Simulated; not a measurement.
# Hybrid functionals on glassy CaAl2Si6O16 (175 atoms)

Wanted: a ladder of functionals for glassy CaAl2Si6O16 (175 atoms) at one geometry.

Calculated with an electronic-structure code; Kohn-Sham DFT, PBE, PAW (set soft_2), plane waves.

**Experiments to compare with.** A Ca0.125Al0.25Si0.75O2 glass plate was measured by high-energy x-ray diffraction at 20 K and the Ca-O distance was fitted in the PDF (“Polyhedral units and network connectivity in calcium aluminosilicate glasses from high-energy x-ray diffraction”, 2000, arxiv:cond-mat/0007490): nearest Ca–O distance 2.32 Å; number of O about Ca 5.3.

Most raw output is cut from this account.

## Step 1: Set-up

The cell holds 175 atoms: 14 Al, 7 Ca, 112 O and 42 Si. Cell: a = 13.220 Å, b = 13.220 Å, c = 13.220 Å, α = 90.0°, β = 90.0°, γ = 90.0°. 175 atoms (14 Al, 7 Ca, 112 O, 42 Si) placed at random at 2.61 g/cm³, melted at 4500 K for 20 ps at fixed volume with the Morse and Coulomb pair potential with partial charges (Pedone, Malavasi, Menziani, Cormack and Segre, J. Phys. Chem. B 110, 11780 (2006)). Quenched from 4500 K to 300 K at 20 K/ps and fixed volume, held 5 ps.

What the set-up can't give: The quench rate of 20 K/ps is orders of magnitude faster than experiment, which tends to freeze in extra defects. The starting topology of bonds comes from the classical model, and needn't be the one that DFT or experiment would give. Sampling is at Γ alone, for a cell whose shortest periodic width is 13 Å.

## Step 2: Plane-wave single point

This run is the reference for what follows, at a cutoff of 420 eV.

File input.yaml:

```yaml
crystal:
  lattice:
    - [13.2196, 0.0, 0.0]
    - [0.0, 13.2196, 0.0]
    - [0.0, 0.0, 13.2196]
  atoms:
    - { symbol: Al, position: [0.14662, 0.13022, 0.79472] }
    - { symbol: Al, position: [0.99601, 0.28764, 0.14302] }
    - { symbol: Al, position: [0.83762, 0.1381, 0.10601] }
    - { symbol: Al, position: [0.5844, 0.58561, 0.66179] }
    - { symbol: Al, position: [0.85477, 0.77458, 0.06842] }
    - { symbol: Al, position: [0.28433, 0.19374, 0.9925] }
    - { symbol: Al, position: [0.36178, 0.0506, 0.83486] }
    - { symbol: Al, position: [0.11133, 0.37146, 0.01721] }
    - { symbol: Al, position: [0.28144, 0.84979, 0.48669] }
    - { symbol: Al, position: [0.84497, 0.95436, 0.93122] }
    - { symbol: Al, position: [0.96603, 0.47578, 0.40379] }
    - { symbol: Al, position: [0.05898, 0.69442, 0.13721] }
    - { symbol: Al, position: [0.1717, 0.14513, 0.36601] }
    - { symbol: Al, position: [0.91461, 0.4039, 0.63767] }
    - { symbol: Ca, position: [0.27249, 0.84562, 0.93968] }
    - { symbol: Ca, position: [0.78388, 0.78268, 0.55093] }
    - { symbol: Ca, position: [0.38424, 0.57833, 0.46294] }
    - { symbol: Ca, position: [0.81707, 0.73515, 0.2989] }
    - { symbol: Ca, position: [0.1393, 0.02189, 0.56934] }
    - { symbol: Ca, position: [0.48522, 0.59336, 0.00122] }
    - { symbol: Ca, position: [0.31061, 0.41556, 0.88996] }
    - { symbol: O, position: [0.40606, 0.18827, 0.552] }
    - { symbol: O, position: [0.93162, 0.50961, 0.96277] }
    - { symbol: O, position: [0.32211, 0.93783, 0.79239] }
    - { symbol: O, position: [0.54905, 0.21654, 0.21059] }
    - { symbol: O, position: [0.7128, 0.62592, 0.64495] }
    - { symbol: O, position: [0.87462, 0.2646, 0.16967] }
    - { symbol: O, position: [0.69723, 0.35477, 0.82908] }
    - { symbol: O, position: [0.68968, 0.70581, 0.42119] }
    - { symbol: O, position: [0.02935, 0.62849, 0.8224] }
    - { symbol: O, position: [0.56352, 0.08303, 0.59326] }
    - { symbol: O, position: [0.82651, 0.63872, 0.04571] }
    [... 137 atom lines left out ...]
    - { symbol: Si, position: [0.04704, 0.93063, 0.80956] }
    - { symbol: Si, position: [0.47926, 0.28412, 0.28242] }
    - { symbol: Si, position: [0.01523, 0.70472, 0.7307] }
    - { symbol: Si, position: [0.38649, 0.66472, 0.78145] }
    - { symbol: Si, position: [0.8326, 0.51525, 0.03687] }
    - { symbol: Si, position: [0.38487, 0.12779, 0.44023] }
kpoints:
  mp_grid: { grid: [1, 1, 1] }
hamiltonian:
  xc: pbe
scf:
  occupations: { method: fermi_dirac, width: 0.05 }
output:
  forces: true
  stress: true
  populations: true
  dos:
    method: { smearing: { sigma: 0.08 } }
    de: 0.1
    projected: { site_lists: { Al: [Al], Ca: [Ca], O: [O], Si: [Si] } }
  eigenvalues: true
  write_density: true
  write_potential: true
  volumetric_format: npy
```

The run is started by

```sh
$ dft run input.yaml --threads 6 --pin off --max-ram 102400MiB --backend cuda --events-out ev --progress --plain --runs-dir out
```

The job ended after 6 s (1 × NVIDIA H100 80GB HBM3 with 6 threads of AMD EPYC 7R13 (Zen 3), shared host; peak memory 1.4 GiB).

That memory is the host's; the program planned up to 6.4 GiB on the GPU.

Read from the output:

- free energy: -110694.0383 eV
- free energy per atom: -632.5374 eV/atom
- SCF cycles: 9
- pressure: 5.842 GPa
- r.m.s. force component: 1.301 eV/Å
- longest force: 6.094 eV/Å
- Fermi energy: 5.955 eV
- gap (highest filled to lowest empty level): 3.196 eV
- spilling of the projection: 0.01267

The r.m.s. force component of 1.3 eV/Å and the pressure of 5.8 GPa set the scale for the differences below.

## Step 3: Functional HSE06

HSE06 mixes in a quarter of exact exchange at short range, which counters self-interaction, at a higher cost.

This step: Kohn-Sham DFT, HSE06, PAW (set soft_2), plane waves.

Edit input.yaml of step 2 so:

```diff
@@ -10,3 +10,3 @@
 hamiltonian:
-  xc: pbe
+  xc: hse06
 scf:
@@ -22,4 +22 @@
   eigenvalues: true
-  write_density: true
-  write_potential: true
-  volumetric_format: npy
```

Wall time 2 min (1 × NVIDIA H100 80GB HBM3 with 6 threads); peak memory 8.5 GiB; 9.2 min of CPU time.

That memory is the host's; the program planned up to 8.2 GiB on the GPU.

The program notes that the exchange threshold is loose for the stress and the SCF threshold is loose for the stress.

Forces differ from the reference by 161 meV/Å r.m.s., 12 % of their size; the pressure by -4.8 GPa and the gap by +1.6 eV. It took 2 min and 16 cycles; the reference's time can't be set against it, since the two runs asked for unlike analyses.

Read from the output:

```yaml
free_energy: -110717.3024 eV
free_energy_per_atom: -632.6703 eV/atom
scf_cycles: 16
pressure: 1.079 GPa
r_m_s_force_component: 1.27 eV/Å
longest_force: 6.321 eV/Å
fermi_energy: 5.568 eV
spacing_of_highest_filled_and_lowest_empty_level: 4.818 eV
spilling_of_the_projection: 0.01263
```

Length of the force by element and coordination:

```tsv
element	coordination	atoms	mean length of the force (eV/Å)	spread	least	most
Al	all	14	1.97	0.53	0.980	3.00
Ca	all	7	1.16	0.339	0.459	1.53
Ca	5	2	1.23	0.208	1.03	1.44
Ca	6	3	0.962	0.386	0.459	1.40
Ca	7	2	1.38	0.152	1.23	1.53
O	all	112	1.65	0.927	0.117	5.23
O	2	70	1.48	0.717	0.288	3.36
O	3	42	1.94	1.14	0.117	5.23
Si	all	42	2.73	1.24	0.476	6.32
```

Löwdin charges by element and coordination (they lack the spilled electrons, 0.069 e an atom on average):

```tsv
element	coordination	atoms	mean charge (e)	spread	least	most
Al	all	14	1.42	0.0313	1.33	1.47
Ca	all	7	1.82	0.0122	1.8	1.83
Ca	5	2	1.82	0.0154	1.80	1.83
Ca	6	3	1.81	0.0083	1.8	1.82
Ca	7	2	1.83	0.0038	1.82	1.83
O	all	112	-0.867	0.0612	-1.08	-0.769
O	2	70	-0.847	0.0464	-1.03	-0.786
O	3	42	-0.900	0.0679	-1.08	-0.769
Si	all	42	1.82	0.0353	1.75	1.89
```

States in the cell by windows of 1 eV, zero at the Fermi level; the larger projections on atomic orbitals stand beside the total:

```tsv
from (eV)	to (eV)	total	O p	Si p
-10	-9	47.2	36.7	6.8
-9	-8	66.1	53.3	6.9
-8	-7	81.7	70.3	4.9
-7	-6	99.6	90.0	3.6
-6	-5	117.1	109.5	2.7
-5	-4	104.1	99.2	1.4
-4	-3	43.8	42.0	0.5
-3	-2	13.6	13.0	0.2
-2	2	0.0	0.0	0.0
2	3	2.0	0.1	0.1
3	4	15.3	0.8	2.3
4	5	42.7	2.0	4.8
```

The curve was stored every 0.100 eV, coarse against its broadening of 0.08 eV, so these counts are rough.

Between -26 and -10 eV lie 365 more states.

The levels nearest the highest filled one (over half full), pooled over k-points and spins:

```tsv
level less the highest filled one (eV)	occupation
-0.533	2
-0.361	2
-0.296	2
-0.173	2
-0.0721	2
0	2
4.82	0
5.62	0
5.83	0
5.90	0
6.03	0
6.10	0
```

## Step 4: Functional r2SCAN (500 eV)

The meta-GGA r2SCAN uses the kinetic energy density as well as the density and its gradient. Besides, the cutoff goes from 420 to 500 eV.

This step: Kohn-Sham DFT, r2SCAN, PAW (set soft_2), plane waves.

Edit input.yaml of step 3 so:

```diff
@@ -10,3 +10,3 @@
 hamiltonian:
-  xc: hse06
+  xc: r2scan
 scf:
```

The job ended after 6.2 s (1 × NVIDIA H100 80GB HBM3 with 6 threads; peak memory 1.7 GiB; 12 s of CPU time).

That memory is the host's; the program planned up to 7.7 GiB on the GPU.

Forces differ from the reference by 127 meV/Å r.m.s., 9.8 % of their size; the pressure by -4.8 GPa and the gap by +0.53 eV.

## Step 5: Functional LDA

LDA has no gradient correction and tends to overbind.

This step: Kohn-Sham DFT, LDA, PAW (set soft_2), plane waves.

Edit input.yaml of step 4 so:

```diff
@@ -10,3 +10,3 @@
 hamiltonian:
-  xc: r2scan
+  xc: lda
 scf:
```

Wall time 4.2 s (1 × NVIDIA H100 80GB HBM3 with 6 threads); peak memory 1.4 GiB; 7.3 s of CPU time.

That memory is the host's; the program planned up to 6.5 GiB on the GPU.

Forces differ from the reference by 150 meV/Å r.m.s., 12 % of their size; the pressure by -7.3 GPa and the gap by -0.17 eV.

## Step 6: Functional PBE0

PBE0 mixes in a quarter of exact exchange at all ranges.

This step: Kohn-Sham DFT, PBE0, PAW (set soft_2), plane waves.

Edit input.yaml of step 5 so:

```diff
@@ -10,3 +10,3 @@
 hamiltonian:
-  xc: lda
+  xc: pbe0
 scf:
```

Elapsed: 2.2 min, on 1 × NVIDIA H100 80GB HBM3 with 6 threads; peak memory 8.5 GiB; 10 min of CPU time.

That memory is the host's; the program planned up to 8.2 GiB on the GPU.

Forces differ from the reference by 164 meV/Å r.m.s., 13 % of their size; the pressure by -4.9 GPa and the gap by +2.4 eV. It took 2.2 min and 18 cycles; the reference's time can't be set against it, since the two runs asked for unlike analyses.

## Step 7: Functional PBEsol

PBEsol restores the gradient expansion of exchange for slowly varying densities and usually gives shorter bonds in solids than PBE.

This step: Kohn-Sham DFT, PBEsol, PAW (set soft_2), plane waves.

Edit input.yaml of step 6 so:

```diff
@@ -10,3 +10,3 @@
 hamiltonian:
-  xc: pbe0
+  xc: pbesol
 scf:
```

Run time: 4.6 s. Hardware: 1 × NVIDIA H100 80GB HBM3 with 6 threads; peak memory 1.4 GiB.

That memory is the host's; the program planned up to 6.4 GiB on the GPU.

Forces differ from the reference by 49 meV/Å r.m.s., 3.7 % of their size; the pressure by -2.9 GPa and the gap by -0.052 eV.

## Step 8: Functional B3LYP

B3LYP mixes in a fifth of exact exchange at all ranges, with LYP correlation.

This step: Kohn-Sham DFT, B3LYP, PAW (set soft_2), plane waves.

Edit input.yaml of step 7 so:

```diff
@@ -10,3 +10,3 @@
 hamiltonian:
-  xc: pbesol
+  xc: b3lyp
 scf:
```

The job ended after 2.2 min (1 × NVIDIA H100 80GB HBM3 with 6 threads; peak memory 8.4 GiB).

That memory is the host's; the program planned up to 8.2 GiB on the GPU.

Forces differ from the reference by 154 meV/Å r.m.s., 12 % of their size; the pressure by -3.1 GPa and the gap by +1.9 eV. It took 2.2 min and 17 cycles; the reference's time can't be set against it, since the two runs asked for unlike analyses.

## Step 9: A repeat

The input is that of the reference in all keys that bear on the result, so the run is a repeat.

This step: Kohn-Sham DFT, PBE, PAW (set soft_2), plane waves.

input.yaml, the sections that differ from step 8:

```yaml
kpoints:
  mp_grid: { grid: [1, 1, 1], shift: [0.0, 0.0, 0.0] }
hamiltonian:
  xc: pbe
output:
  forces: true
  stress: true
  populations: true
  dos:
    method: { smearing: { sigma: 0.15 } }
    de: 0.1
    projected: { site_lists: { Al: [Al], Ca: [Ca], O: [O], Si: [Si] } }
  eigenvalues: true
# crystal, scf: as in step 8
```

It took 4 s on 1 × NVIDIA H100 80GB HBM3 with 6 threads; peak memory 1.4 GiB; 7.2 s of CPU time.

That memory is the host's; the program planned up to 6.4 GiB on the GPU.

Forces differ from the reference by 0 meV/Å r.m.s., 0 % of their size.

## Step 10: Cost against change

Each row is set against the plane-wave reference (Kohn-Sham DFT, PBE, PAW (set soft_2), plane waves; r.m.s. force component 1.30 eV/Å). Energies are set beside the reference only for runs with its functional, potentials and electron count. Times are for 1 × NVIDIA H100 80GB HBM3 with 6 threads of AMD EPYC 7R13 (Zen 3), shared host. The reference's time includes grids, which some other runs skip.

```tsv
run	Δ force, r.m.s. (meV/Å)	share of r.m.s. force (%)	Δ energy (meV/atom)	Δ pressure (GPa)	Δ gap (eV)	cycles	time	host memory (GiB)	planned on the GPU (GiB)
reference	-	-	-	-	-	9	6 s	1.4	6.4
functional HSE06	161	12.4	-	-4.76	1.62	16	2 min	8.5	8.2
functional r2SCAN (500 eV)	127	9.78	-	-4.76	0.528	10	6.2 s	1.7	7.7
functional LDA	150	11.5	-	-7.26	-0.167	10	4.2 s	1.4	6.5
functional PBE0	164	12.6	-	-4.87	2.39	18	2.2 min	8.5	8.2
functional PBEsol	48.7	3.74	-	-2.92	-0.0524	10	4.6 s	1.4	6.4
functional B3LYP	154	11.8	-	-3.10	1.92	17	2.2 min	8.4	8.2
repeat of the reference	0	0	0	0	0	9	4 s	1.4	6.4
```

## Step 11: The reference in detail

The comparisons rest on this run, so its electronic structure is set out here.

Neighbours are counted within 2.12 Å (O-Si), 2.19 Å (O-Al), 3.18 Å (O-Ca).

Length of the force by element and coordination:

```tsv
element	coordination	atoms	mean length of the force (eV/Å)	spread	least	most
Al	all	14	1.92	0.530	0.942	2.96
Ca	all	7	1.11	0.316	0.459	1.46
Ca	5	2	1.18	0.178	1.01	1.36
Ca	6	3	0.920	0.359	0.459	1.33
Ca	7	2	1.32	0.139	1.18	1.46
O	all	112	1.79	0.986	0.298	5.45
O	2	70	1.58	0.758	0.298	3.53
O	3	42	2.13	1.20	0.463	5.45
Si	all	42	2.66	1.20	0.460	6.09
```

Löwdin charges by element and coordination (they lack the spilled electrons, 0.069 e an atom on average):

```tsv
element	coordination	atoms	mean charge (e)	spread	least	most
Al	all	14	1.36	0.0331	1.27	1.42
Ca	all	7	1.80	0.0134	1.79	1.82
Ca	5	2	1.80	0.0179	1.79	1.82
Ca	6	3	1.80	0.0074	1.79	1.81
Ca	7	2	1.82	0.0042	1.81	1.82
O	all	112	-0.835	0.0595	-1.04	-0.738
O	2	70	-0.815	0.0447	-0.992	-0.753
O	3	42	-0.869	0.0658	-1.04	-0.738
Si	all	42	1.76	0.0352	1.69	1.83
```

States in the cell by windows of 1 eV, zero at the Fermi level; the larger projections on atomic orbitals stand beside the total:

```tsv
from (eV)	to (eV)	total	O p	Si p
-14	-13	0.0	0.0	0.0
-13	-12	6.1	4.1	0.3
-12	-11	18.6	12.6	1.0
-11	-10	28.2	19.8	2.3
-10	-9	35.9	26.6	4.7
-9	-8	52.3	40.2	7.8
-8	-7	61.3	48.7	6.8
-7	-6	83.0	70.1	5.6
-6	-5	103.4	92.5	4.3
-5	-4	122.9	114.3	3.2
-4	-3	108.1	102.9	1.6
-3	-2	41.9	40.1	0.5
-2	-1	10.2	9.7	0.2
-1	1	0.0	0.0	0.0
1	2	2.0	0.1	0.1
2	3	15.9	0.9	2.0
3	4	45.3	2.3	4.3
4	5	50.9	3.3	7.7
```

The curve was stored every 0.100 eV, coarse against its broadening of 0.08 eV, so these counts are rough.

Between -26 and -14 eV lie 266 more states.

The levels nearest the highest filled one (over half full), pooled over k-points and spins:

```tsv
level less the highest filled one (eV)	occupation
-0.489	2
-0.347	2
-0.291	2
-0.218	2
-0.107	2
0	2
3.20	0
3.95	0
4.08	0
4.16	0
4.24	0
4.32	0
```

Valence density in the bc plane at fractional x = 0.132, with atoms of Al and Ca and O and Si within 0.2 Å of it. It is the smooth field of the valence electrons, not physical close to the nuclei.

Ten steps, logarithmic in the rise over the least value, from '0' (0.0 e/Å³) to '9' (5.9 e/Å³), each cell a mean:
```
1000000012333235787532222210001356642
1000011111122235899742111000001468863
1001123221000123677531110000001356642
2222233321000001222111111000001123332
6542112221000000000000111000011112345
9964223432111111000000011111122212368
9863246776432332100000134542111111258
5432247997532343210001368874200000124
5542135676422332100002468974200000013
9985112233345532000012356642100000147
9985210012468763100013444321000000148
7753222112478863100125676421000122235
2223443211246643110135776421001356542
1123554321223334432124554211112478752
1123333333333357875311221234543466642
1233322234443357986310001246764333321
4677532223332235665322111235554333322
4798642111111123433455542112223343222
3577543321000123322578874210112222111
3443345542111345433467764211223211112
5543345432112455432233432123567532234
7653333221112344321001111124689753346
6532111111222222211001222223577643345
2210000012333212343211233211223333332
```
Columns run along b (13.2 Å), rows up along c (13.2 Å). Atoms in or near the plane, at fractional coordinates: Al at (0.13, 0.79), Ca at (0.02, 0.57), O at (0.47, 0.93), O at (0.01, 0.75), Si at (0.32, 0.65), Si at (0.10, 0.16), Si at (0.48, 0.23).

(Part 1 of 2 ends here.)

[Logs are printed without paths, hosts, clocks, repeated set-up lines and the standing remarks that a program may print on its own settings, such as how far it seeks lower states.]

[Hosts, paths, dates, database ids (printed as entryN), source tags and the programs' standing remarks are cut or masked in the printed files.]
